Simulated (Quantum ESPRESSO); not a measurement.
## CaCoO3 (Pm-3m): the Co K absorption edge

What does one-electron theory with a core hole give for the Co K edge of CaCoO3 (Pm-3m)?

Main program and level: Quantum ESPRESSO 7.5; X-ray absorption near-edge structure, plane-wave PAW PBEsol+U, one-electron final states by a Lanczos continued fraction.

## Step 1: The structure

Symmetry: Pm-3m, No. 221, cubic system. Conventional cell: a = 3.763 Å, b = 3.763 Å, c = 3.763 Å, α = 90.00°, β = 90.00°, γ = 90.00°. Co has 6 O at 1.88 Å nearest. Nearest to Ca lie 12 O at 2.66 Å. Nearest to O lie 2 Co at 1.88 Å and 4 Ca at 2.66 Å. Farther neighbours and most contacts between anions are not listed.

## Step 2: Ground state of the crystal

The ground state comes first: it tells whether the system has a gap, which decides how the excited electron is treated.

The PAW data sets are made with ld1.x, with reconstruction data.

Contents of scf.in:

```
&control
   calculation='scf', prefix='x', pseudo_dir='../pp', outdir='tmp', tprnfor=.true.
/
&system
   ibrav=0, nat=5, ntyp=3, nbnd=24
   ecutwfc=51, ecutrho=360
   occupations='smearing', smearing='mv', degauss=0.015
   nspin=2
   starting_magnetization(1)=0.33
/
&electrons
   conv_thr=5.0e-08, electron_maxstep=120
   mixing_beta=0.3, mixing_mode='local-TF'
/
ATOMIC_SPECIES
Co3 1.0 Co.pbesol-n-kjpaw.UPF
Ca 1.0 Ca.pbesol-spn-kjpaw.UPF
O 1.0 O.pbesol-n-kjpaw.UPF
CELL_PARAMETERS angstrom
  3.76349000 0.00000000 0.00000000
  0.00000000 3.76349000 0.00000000
  0.00000000 0.00000000 3.76349000
ATOMIC_POSITIONS crystal
Co3  0.00000000 0.00000000 0.00000000
Ca   0.50000000 0.50000000 0.50000000
O    0.00000000 0.00000000 0.50000000
O    0.00000000 0.50000000 0.00000000
O    0.50000000 0.00000000 0.00000000
K_POINTS automatic
7 7 7 0 0 0
HUBBARD (ortho-atomic)
U Co3-3d 5
```

On the command line:

```
$ OMP_NUM_THREADS=1 mpirun --oversubscribe --bind-to none -np 4 pw.x -nk 4 -in scf.in > scf.out
```

The program printed:

```text
     [... banner and references ...]
using ibrav=0 with symmetry is DISCOURAGED, use correct ibrav instead

     G-vector sticks info
     --------------------

     Using Slab Decomposition

     bravais-lattice index     =            0
     lattice parameter (alat)  =       7.1120  a.u.
     unit-cell volume          =     359.7236 (a.u.)^3
     number of atoms/cell      =            5
     number of atomic types    =            3
     number of electrons       =        37.00
     number of Kohn-Sham states=           24
     kinetic-energy cutoff     =      51.0000  Ry
     charge density cutoff     =     360.0000  Ry
     scf convergence threshold =      5.0E-08
     mixing beta               =       0.3000
     number of iterations used =            8  local-TF  mixing
     Exchange-correlation= SLA  PW   PSX  PSC
                           (   1   4  10   8   0   0   0)
     Hubbard projectors: ortho-atomic
     Hubbard parameters of DFT+U (Dudarev formulation) in eV:
     U(Co3-3d) =  5.0000

     Internal variables: lda_plus_u =T, lda_plus_u_kind = 0

     Internal variables: orbital_resolved =F, hub_pot_fix =F, apply_U = F

     celldm(1)=   7.111965  celldm(2)=   0.000000  celldm(3)=   0.000000
     celldm(4)=   0.000000  celldm(5)=   0.000000  celldm(6)=   0.000000

     crystal axes: (cart. coord. in units of alat)
               a(1) = (   1.000000   0.000000   0.000000 )
               a(2) = (   0.000000   1.000000   0.000000 )
               a(3) = (   0.000000   0.000000   1.000000 )

     reciprocal axes: (cart. coord. in units 2 pi/alat)
               b(1) = (  1.000000  0.000000  0.000000 )
               b(2) = (  0.000000  1.000000  0.000000 )
               b(3) = (  0.000000  0.000000  1.000000 )

     PseudoPot. #1 for Co:     Pseudo is Projector augmented-wave + core cor, Zval =  9.0

     PseudoPot. #2 for Ca:     Pseudo is Projector augmented-wave + core cor, Zval = 10.0

     ../pp/O.pbesol-n-kjpaw.UPF
     Pseudo is Projector augmented-wave + core cor, Zval =  6.0
     Shape of augmentation charge: PSQ
     Using radial grid of 1095 points,  4 beta functions with:
                l(1) =   0
                l(2) =   0
                l(3) =   1
                l(4) =   1
     Q(r) pseudized with 0 coefficients

     atomic species   valence    mass     pseudopotential
     Co3               9.00     1.00000     Co( 1.00)
     Ca               10.00     1.00000     Ca( 1.00)
     O                 6.00     1.00000     O ( 1.00)

     Starting magnetic structure
     atomic species   magnetization
     Co3             0.330
     Ca              0.000
     O               0.000

     48 Sym. Ops., with inversion, found

   Cartesian axes

     site n.     atom                  positions (alat units)
         1        Co3    tau(   1) = (   0.0000000   0.0000000   0.0000000  )
         2        Ca     tau(   2) = (   0.5000000   0.5000000   0.5000000  )
         3        O      tau(   3) = (   0.0000000   0.0000000   0.5000000  )
         4        O      tau(   4) = (   0.0000000   0.5000000   0.0000000  )
         5        O      tau(   5) = (   0.5000000   0.0000000   0.0000000  )

     number of k points=    20  Marzari-Vanderbilt smearing, width (Ry)=  0.0150
                       cart. coord. in units 2pi/alat
        k(    1) = (   0.0000000   0.0000000   0.0000000), wk =   0.0029155
        k(    2) = (   0.0000000   0.0000000   0.1428571), wk =   0.0174927
        k(    3) = (   0.0000000   0.0000000   0.2857143), wk =   0.0174927
        k(    4) = (   0.0000000   0.0000000   0.4285714), wk =   0.0174927
        k(    5) = (   0.0000000   0.1428571   0.1428571), wk =   0.0349854
[...]
k(   18) = (   0.2857143   0.2857143   0.4285714), wk =   0.0699708
        k(   19) = (   0.2857143   0.4285714   0.4285714), wk =   0.0699708
[...]
Davidson diagonalization with overlap
     ethr =  3.02E-10,  avg # of iterations =  8.5

     total energy              =    -414.81178144 Ry
     estimated scf accuracy    <       0.00000010 Ry

     total magnetization       =     2.91 Bohr mag/cell
     absolute magnetization    =     3.09 Bohr mag/cell

     iteration # 34     ecut=    51.00 Ry     beta= 0.30
     Davidson diagonalization with overlap
     ethr =  2.71E-10,  avg # of iterations =  1.2

     Magnetic moment per site  (integrated on atomic sphere of radius R)
     atom   1 (R=0.206)  charge=  6.1095  magn=  2.2279
     atom   2 (R=0.292)  charge=  7.9681  magn=  0.0088
     atom   3 (R=0.206)  charge=  5.1475  magn=  0.1488
     atom   4 (R=0.206)  charge=  5.1475  magn=  0.1488
     atom   5 (R=0.206)  charge=  5.1475  magn=  0.1488

     End of self-consistent calculation

     =================== HUBBARD OCCUPATIONS ===================
     ------------------------ ATOM    1 ------------------------
     Tr[ns(  1)] (up, down, total) =   4.67929  2.41807  7.09736
     Atomic magnetic moment for atom   1 =   2.26122
     SPIN  1
     eigenvalues:
[...]
eigenvectors (columns):
[...]
occupation matrix ns (before diag.):
[...]
SPIN  2
     eigenvalues:
[...]
eigenvectors (columns):
[...]
occupation matrix ns (before diag.):
[...]
0.000 -0.000  0.620  0.000  0.000
       0.000  0.000  0.000  0.280 -0.000
       0.000  0.000  0.000 -0.000  0.620

     Number of occupied Hubbard levels =    7.0974

 ------ SPIN UP ------------

          k = 0.0000 0.0000 0.0000 (  2205 PWs)   bands (ev):

   -29.9147 -10.9652 -10.9652 -10.9652  -9.8527  -8.2080  -8.2080   3.1686
     3.1686   3.1686   4.2003   4.2003   4.2003   5.1011   5.1011   7.2584
     7.2584   7.2584   7.9334   7.9334   7.9334  13.6860  13.6860  14.6424

          k = 0.0000 0.0000 0.1429 (  2204 PWs)   bands (ev):

   -29.9127 -11.0951 -10.9617 -10.9617  -9.6622  -8.1984  -8.1908   3.0288
     3.0288   3.1728   3.2821   4.3048   4.3048   5.1013   5.6640   7.0777
[...]
k = 0.0000 0.0000 0.2857 (  2208 PWs)   bands (ev):

[...]
k = 0.0000 0.0000 0.4286 (  2228 PWs)   bands (ev):

[...]
k = 0.0000 0.1429 0.1429 (  2213 PWs)   bands (ev):

[...]
------ SPIN DOWN ----------

[...]
k = 0.2857 0.2857 0.4286 (  2213 PWs)   bands (ev):

[...]
k = 0.2857 0.4286 0.4286 (  2228 PWs)   bands (ev):

[...]
k = 0.4286 0.4286 0.4286 (  2248 PWs)   bands (ev):

   -29.8789 -11.0843 -11.0651 -11.0651  -8.0342  -7.9523  -7.9523   2.0904
     3.9054   3.9723   3.9723   4.2882   4.2882   8.7732   8.7732   8.8791
     9.3058   9.3327   9.3327  13.8832  13.8832  15.0870  15.1574  15.1579

     the Fermi energy is     8.9366 ev

!    total energy              =    -414.81178142 Ry
     total all-electron energy =     -4593.563706 Ry
     estimated scf accuracy    <       0.00000004 Ry
     smearing contrib. (-TS)   =      -0.00171695 Ry
     internal energy E=F+TS    =    -414.81006447 Ry

     The total energy is F=E-TS. E is the sum of the following terms:
     one-electron contribution =     -42.10151637 Ry
     hartree contribution      =      50.84411733 Ry
     xc contribution           =     -66.31216995 Ry
     ewald contribution        =    -187.14122544 Ry
     Hubbard energy            =       0.25372960 Ry
     one-center paw contrib.   =    -170.35299964 Ry

     total magnetization       =     2.91 Bohr mag/cell
     absolute magnetization    =     3.09 Bohr mag/cell

     convergence has been achieved in  34 iterations

     Forces acting on atoms (cartesian axes, Ry/au):

     atom    1 type  1   force =     0.00000000    0.00000000    0.00000000
     atom    2 type  2   force =     0.00000000    0.00000000    0.00000000
     atom    3 type  3   force =     0.00000000    0.00000000    0.00000000
     atom    4 type  3   force =     0.00000000    0.00000000    0.00000000
     atom    5 type  3   force =     0.00000000    0.00000000    0.00000000

     Total force =     0.000000     Total SCF correction =     0.000000

     XML data file, charge density, pseudopotentials, collected wavefunctions

=------------------------------------------------------------------------------=
   JOB DONE.
=------------------------------------------------------------------------------=
Note: The following floating-point exceptions are signalling: IEEE_DENORMAL
```

Wall time 43 s (4 MPI ranks of Intel Xeon 6975P-C (Granite Rapids), shared host); peak memory 0.14 GiB; 2.9 min of CPU time.

Absorbing atoms carry a label of their own (element plus a letter or digit), as the spectrum program needs them as separate species.

The mesh shows no gap, so the system is treated as a metal and the core electron is put at the Fermi level (neutral cell).

Site moments (μB): 2.23, 0.01, 0.15, 0.15, 0.15.

## Step 3: Spectrum without a core hole, Co atom 1

Without a hole the spectrum is the empty density of states of the right symmetry on the absorber, weighted by matrix elements. It needs only the small cell and serves as the baseline.

The absorber has 6 O at 1.88 Å (octahedral, site symmetry m-3m).

Contents of xspectra.in:

```
&input_xspectra
   calculation='xanes_dipole', edge='K'
   prefix='x', outdir='tmp', xiabs=1, xe0=8.9366
   xonly_plot=.false., x_save_file='xanes.sav'
   xniter=3000, xcheck_conv=20, xerror=0.005
   xcoordcrys=.false., xepsilon(1)=1, xepsilon(2)=0, xepsilon(3)=0
/
&plot
   xnepoint=413, xemin=-10, xemax=45, terminator=.true., cut_occ_states=.true.
   xgamma=0.4
/
&pseudos
   filecore='../Co.wfc'
/
&cut_occ
   cut_desmooth=0.1, cut_stepl=0.05, cut_stepu=0.05, cut_ierror=1e-5
/
6 6 6 0 0 0
```

On the command line:

```
$ OMP_NUM_THREADS=1 mpirun --oversubscribe --bind-to none -np 4 xspectra.x -nk 4 -in xspectra.in > xspectra.out
```

The program printed:

```text
     [... banner and references ...]
Reading input_file

     calculation: xanes_dipole

     xepsilon  [cartesian coordinates]:   1.000000   0.000000   0.000000

     xonly_plot: FALSE
        => complete calculation: Lanczos + spectrum plot

     filecore (core-wavefunction file): ../Co.wfc

     main plot parameters:
        cut_occ_states: TRUE
        gamma_mode:  constant
        -> using xgamma [eV]:  0.40
        xemin [eV]: -10.00
        xemax [eV]:  45.00
        xnepoint:  413
        xe0 [eV]:   8.936600 (energy zero read in input file)

[...]
xemin [eV]: -10.00
        xemax [eV]:  45.00
        xnepoint:  413
        constant broadening parameter [eV]:    0.400
        Core level energy [eV]:  -7709.
         (from electron binding energy of neutral atoms in X-ray data booklet)

     Cross-section successfully written in xanes.dat

     ... End STEP 2 ...

                                END JOB XSpectra

Note: The following floating-point exceptions are signalling: IEEE_DENORMAL
Note: The following floating-point exceptions are signalling: IEEE_DENORMAL
Note: The following floating-point exceptions are signalling: IEEE_DENORMAL
Note: The following floating-point exceptions are signalling: IEEE_DENORMAL
```

It took 26 s on 4 MPI ranks; peak memory 0.12 GiB.

The core hole lives too briefly for so narrow a line (tabulated full width 1.3 eV). The run keeps xgamma small, and the tables are broadened afterwards: Lorentzian half width 0.67 eV up to 4 eV, rising linearly to 1.75 eV at 25 eV (not a setting of the program: the run's 0.4 eV curve was folded afterwards with a further Lorentzian).

The Co K spectrum, Co atom 1, no core hole (energy from the energy zero of the input (xe0, at the border of filled and empty states); intensity scaled to a mean of 1 over the first 20 eV; folded afterwards to Lorentzian half width 0.67 eV up to 4 eV, rising linearly to 1.75 eV at 25 eV; the points at xe0, where the cut of filled states can leave a spike, are interpolated):

```csv
E (eV),intensity
-2.0,0.06
-1.5,0.07
-1.0,0.08
-0.5,0.09
0.0,0.12
0.5,0.15
1.0,0.17
1.5,0.18
2.0,0.18
2.5,0.19
3.0,0.19
3.5,0.19
4.0,0.19
4.5,0.18
5.0,0.17
5.5,0.16
6.0,0.17
6.5,0.19
7.0,0.20
7.5,0.21
8.0,0.22
8.5,0.25
9.0,0.28
9.5,0.32
10.0,0.38
10.5,0.46
11.0,0.56
11.5,0.70
12.0,0.86
12.5,1.03
13.0,1.21
13.5,1.45
14.0,1.78
14.5,2.16
15.0,2.53
15.5,2.84
16.0,2.98
16.5,2.93
17.0,2.77
17.5,2.56
18.0,2.33
18.5,2.11
19.0,1.94
19.5,1.81
20.0,1.74
20.5,1.75
21.0,1.85
21.5,2.04
22.0,2.27
22.5,2.49
23.0,2.66
23.5,2.72
24.0,2.66
24.5,2.49
25.0,2.25
25.5,2.03
26.0,1.88
26.5,1.83
27.0,1.85
27.5,1.92
28.0,1.97
28.5,2.00
29.0,2.02
29.5,2.04
30.0,2.08
30.5,2.14
31.0,2.20
31.5,2.22
32.0,2.17
```

Main maxima below 30 eV (height): 16.0 eV (2.99) and 23.5 eV (2.72). A K edge sees empty p states. The first eV above the zero hold little dipole weight, as the lowest empty bands are of d character; the main edge, of 4p character, rises through 0.6 near 11 eV above the zero.

## Step 4: Supercell without a hole, the energy reference

The photon energy needs a difference of total energies, so the cell and mesh of the coming hole run are first run without a hole.

Contents of scf.in:

```
&control
   calculation='scf', prefix='x', pseudo_dir='../pp', outdir='tmp', tprnfor=.true.
/
&system
   ibrav=0, nat=10, ntyp=3, nbnd=48
   ecutwfc=51, ecutrho=360
   occupations='smearing', smearing='mv', degauss=0.015
   nspin=2
   starting_magnetization(1)=0.33
/
&electrons
   conv_thr=1.0e-07, electron_maxstep=120
   mixing_beta=0.3, mixing_mode='local-TF'
/
ATOMIC_SPECIES
Co 1.0 Co.pbesol-n-kjpaw.UPF
Ca 1.0 Ca.pbesol-spn-kjpaw.UPF
O 1.0 O.pbesol-n-kjpaw.UPF
CELL_PARAMETERS angstrom
  3.76349000 0.00000000 3.76349000
  0.00000000 3.76349000 3.76349000
  -3.76349000 -3.76349000 0.00000000
ATOMIC_POSITIONS crystal
Co   0.00000000 0.00000000 0.00000000
Co   0.50000000 0.50000000 0.50000000
Ca   0.25000000 0.25000000 0.75000000
Ca   0.75000000 0.75000000 0.25000000
O    0.25000000 0.25000000 0.25000000
O    0.75000000 0.75000000 0.75000000
O    0.75000000 0.25000000 0.75000000
O    0.25000000 0.75000000 0.25000000
O    0.25000000 0.75000000 0.75000000
O    0.75000000 0.25000000 0.25000000
K_POINTS automatic
6 6 6 0 0 0
HUBBARD (ortho-atomic)
U Co-3d 5
```

On the command line:

```
$ OMP_NUM_THREADS=1 mpirun --oversubscribe --bind-to none -np 4 pw.x -nk 4 -in scf.in > scf.out
```

The program printed:

```text
     [... banner and references ...]
[banner, memory and clock lines left out]
Found identity + ( -0.5000 -0.5000 -0.5000) symmetry
     This is a supercell, fractional translations are disabled
     using ibrav=0 with symmetry is DISCOURAGED, use correct ibrav instead

     G-vector sticks info

     bravais-lattice index     =            0
     lattice parameter (alat)  =      10.0578  a.u.
[...]
SCF correction compared to forces is large: reduce conv_thr to get better values

     XML data file, charge density, pseudopotentials, collected wavefunctions

Note: The following floating-point exceptions are signalling: IEEE_DENORMAL
Note: The following floating-point exceptions are signalling: IEEE_DENORMAL
Note: The following floating-point exceptions are signalling: IEEE_DENORMAL
Note: The following floating-point exceptions are signalling: IEEE_DENORMAL
[key lines of the parts left out:]
!    total energy              =    -829.62352776 Ry
total magnetization       =     5.86 Bohr mag/cell
the Fermi energy is     8.9199 ev
convergence has been achieved in  47 iterations
```

Run time: 2.7 min. Hardware: 4 MPI ranks; peak memory 0.24 GiB.

Reference energy: -124997.236 eV with the cores included.

## Step 5: The atom with a core hole

The final state has one core electron fewer, so a PAW data set is made for an atom with that hole.

Contents of Co.pbesol-n-kjpaw-1sch.ld1.in:

```
&input
   title='Co', zed=27., rel=1, iswitch=3, dft='PBESOL',
   config='1s1 2s2 2p6 3s2 3p6 4s2 4p0 3d8'
/
&inputp
   file_pseudopw='Co.pbesol-n-kjpaw-1sch.UPF', author='',
   lpaw=.true.,
   pseudotype=3,
   lloc=-1,
   rcloc=1.9,
   which_augfun='PSQ',
   rmatch_augfun_nc=.true.,
   nlcc=.true.,
   new_core_ps=.true.,
   rcore=1.2,
   tm=.true.,
   zval=10,
   lgipaw_reconstruction=.true., use_paw_as_gipaw=.true.
/
6
4S  1  0  2.00  0.00  1.30  2.20  0.0
4S  1  0  0.00  6.30  1.30  2.20  0.0
4P  2  1  0.00  0.00  1.30  2.20  0.0
4P  2  1  0.00  6.50  1.30  2.20  0.0
3D  3  2  8.00  0.00  1.30  1.80  0.0
3D  3  2  0.00  -0.20  1.30  1.80  0.0
```

On the command line:

```
$ ld1.x < Co.pbesol-n-kjpaw-1sch.ld1.in > Co.pbesol-n-kjpaw-1sch.ld1.out
```

The program printed:

```text
     [... banner and references ...]
PAW data will be used for GIPAW calculation
     --------------------------- All-electron run ----------------------------

     Co
     scalar relativistic calculation

     atomic number is 27.00
     dft =PBESOL   lsd =0 sic =0 latt =0  beta=0.20 tr2=1.0E-14
     Exchange-correlation= PBESOL
                           (   1   4  10   8   0   0   0)
     mesh =1193 r(mesh) =  99.89935 a.u. xmin = -7.00 dx = 0.01250
     1 Ry =  13.60569312 eV, c = 137.03599908

     n l     nl                  e(Ry)          e(Ha)          e(eV)
     1 0     1S 1( 1.00)      -579.8429      -289.9214     -7889.1642
     2 0     2S 1( 2.00)       -70.3741       -35.1870      -957.4880
     2 1     2P 1( 6.00)       -61.8894       -30.9447      -842.0480
[...]
final scf error:  4.6E-15 reached in  29 iterations

     Etot =   -2215.814279 Ry,   -1107.907139 Ha,  -30147.689091 eV

     Ekin =    2239.241445 Ry,    1119.620722 Ha,   30466.431928 eV
     Encl =   -5455.513766 Ry,   -2727.756883 Ha,  -74226.046124 eV
     Eh   =    1102.228631 Ry,     551.114315 Ha,   14996.584505 eV
     Exc  =    -101.770589 Ry,     -50.885294 Ha,   -1384.659401 eV

     normalization and overlap integrals

     s(1S/1S) =  1.000000  <r> =   0.0556  <r2> =    0.0041  r(max) =   0.0366
     s(1S/2S) = -0.003573
     s(1S/3S) = -0.001322
     s(1S/4S) = -0.000321
     s(2S/2S) =  1.000000  <r> =   0.2488  <r2> =    0.0730  r(max) =   0.2079
[...]
s(2P/2P) =  1.000000  <r> =   0.2162  <r2> =    0.0573  r(max) =   0.1660
     s(2P/3P) = -0.000626
     s(2P/4P) = -0.000096
     s(3S/3S) =  1.000000  <r> =   0.7509  <r2> =    0.6518  r(max) =   0.6483
[...]
Ekin =    2239.241445 Ry,    1119.620722 Ha,   30466.431928 eV
     Encl =   -5455.513766 Ry,   -2727.756883 Ha,  -74226.046124 eV
     Eh   =    1102.228631 Ry,     551.114315 Ha,   14996.584505 eV
     Exc  =    -101.770589 Ry,     -50.885294 Ha,   -1384.659401 eV

     normalization and overlap integrals

[...]
s(2S/4S) = -0.000184
     s(2P/2P) =  1.000000  <r> =   0.2162  <r2> =    0.0573  r(max) =   0.1660
     s(2P/3P) = -0.000626
     s(2P/4P) = -0.000096
     s(3S/3S) =  1.000000  <r> =   0.7509  <r2> =    0.6518  r(max) =   0.6483
     s(3S/4S) = -0.000107
     s(3P/3P) =  1.000000  <r> =   0.7808  <r2> =    0.7204  r(max) =   0.6483
     s(3P/4P) = -0.000059
     s(4S/4S) =  1.000000  <r> =   2.8380  <r2> =    9.4177  r(max) =   2.2629
     s(4P/4P) =  1.000000  <r> =   4.3062  <r2> =   22.6591  r(max) =   3.1714
     s(3D/3D) =  1.000000  <r> =   1.0043  <r2> =    1.3678  r(max) =   0.6245

     ------------------------ End of All-electron run ------------------------

     ---------------------- Testing the pseudopotential ----------------------

     Co
     scalar relativistic calculation

     atomic number is 27.00   valence charge is 10.00
     dft = SLA  PW   PSX  PSC   lsd =0 sic =0 latt =0  beta=0.20 tr2=1.0E-14
     mesh =1193 r(mesh) =  99.89935 xmin = -7.00 dx = 0.01250

     n l     nl             e AE (Ry)        e PS (Ry)    De AE-PS (Ry)
[...]
2 1     4P   1( 0.00)       -0.09164       -0.09164        0.00000
     3 2     3D   1( 8.00)       -0.67743       -0.67744        0.00000

     eps = 7.5E-16  iter =  4

     Etot =   -2215.814279 Ry,   -1107.907139 Ha,  -30147.689091 eV
     Etotps =  -160.800139 Ry,     -80.400070 Ha,   -2187.797351 eV

     Ekin =     149.949576 Ry,      74.974788 Ha,    2040.167912 eV
     Encl =    -283.641045 Ry,    -141.820523 Ha,   -3859.133020 eV
     Ehrt =      74.661913 Ry,      37.330956 Ha,    1015.827071 eV
     Ecxc =    -101.770582 Ry,     -50.885291 Ha,   -1384.659313 eV
     (Ecc =     -15.017124 Ry,      -7.508562 Ha,    -204.318386 eV)

     ---------------------- End of pseudopotential test ----------------------
```

The job ended after 1 s (1 MPI rank; peak memory 0.12 GiB).

Removing the core electron and adding it to the valence shell costs the free atom 7727.9 eV.

(Continued in part 2 of 3.)

[Banner, clock and machine lines of the logs are left out without a mark of their own.]

[Logs are printed without paths, hosts, clocks, repeated set-up lines and the standing remarks that a program may print on its own settings, such as how far it seeks lower states.]

[Hosts, paths, dates, database ids (printed as entryN), source tags and the programs' standing remarks are cut or masked in the printed files.]

[Lists of maxima count a maximum above −3 eV only where it reaches 4 % of the highest in the window and stands out from its surroundings by 2 % of it (1.5 % where it reaches 55 %); shoulders and weaker maxima are passed over, and of the rest the first, up to two pre-edge ones and the few strongest are named.]
